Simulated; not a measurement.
## GaP (F-43m): optical mode 2 T2, doublet against strain, fitted and tested on a withheld row

System: GaP (F-43m), 1 P and 1 Ga in the cell. From the study “GaP (F-43m): modes against biaxial strain in the (001) plane”.

Method: DFT PBE, scalar-relativistic, plane waves, PAW; PAW set soft_1. Settings shared by all rows: cutoff 420 eV. With the field response the log warns that the k mesh is coarse for the force constants too, so the frequencies are to be taken as unconverged. These are harmonic frequencies at zero temperature: anharmonic shifts, linewidths and thermal expansion are left out. Only the zone centre was solved, so an instability at another wavevector cannot show here.

Without the LO-TO term; optical modes are counted from below at rest and tracked from member to member by their patterns, and modes that stay within 0.3 cm⁻¹ of each other stand once; labels, where given, are those at rest; the edges not held and the atoms are relaxed in each cell.

Computed values, one withheld:

```tsv
strain (%)	optical mode 2 T2, doublet (cm⁻¹)
-4	?
-3	357.64
-2	353.58
-1	349.23
0	344.61
1	339.69
2	334.52
3	329.11
4	323.44
```

Q: Choose a law, fit it, and give the withheld optical mode 2 T2, doublet (strain = -4 %).

**Law.** A mode that keeps its pattern shifts smoothly with strain, linearly at first; a cubic holds the slope and its change. In symbols, ω = c0 + c1 x + c2 x² + c3 x³, x in %, with optical mode 2 T2, doublet in cm⁻¹.

**Fit.** Least squares on 8 rows gives c0 = 344.6, c1 = -4.7711, c2 = -0.1365 and c3 = 0.0017172.

```tsv
strain (%)	computed	fit	computed − fit
-3	357.64	357.638	0.002
-2	353.58	353.582	-0.002
-1	349.23	349.233	-0.003
0	344.61	344.600	0.010
1	339.69	339.694	-0.004
2	334.52	334.526	-0.006
3	329.11	329.105	0.005
4	323.44	323.442	-0.002
```

At zero strain the mode shifts by -4.77 cm⁻¹, or -1.38 %, for each percent of strain.

**Prediction.** At strain = -4 % the law predicts 361.390 cm⁻¹. The computed value is 361.41 cm⁻¹, 0.020 above the prediction (under 0.1 % of it). The row lies beyond the fitted rows, so this is an extrapolation. The miss is 3.9 times the rms residual of the fit, 0.005.

Measured cost of this study's runs, whether or not they are used above (PBE, GaP, 2 atoms, cutoff 420 eV), all on 4 threads of Arm Neoverse V1, shared host:

| run | k-mesh | runs | wall time |
| --- | --- | --- | --- |
| cell relaxation | 8×8×8 | 1 | 2.6 s |
| cell relaxation | 12×12×12 | 9 | 2.9 to 12 s each |
| DFPT phonons | 12×12×12 | 9 | 34 s to 2.2 min each |

[Logs are printed without paths, hosts, clocks, repeated set-up lines and the standing remarks that a program may print on its own settings, such as how far it seeks lower states.]

[Hosts, paths, dates, database ids (printed as entryN), source tags and the programs' standing remarks are cut or masked in the printed files.]
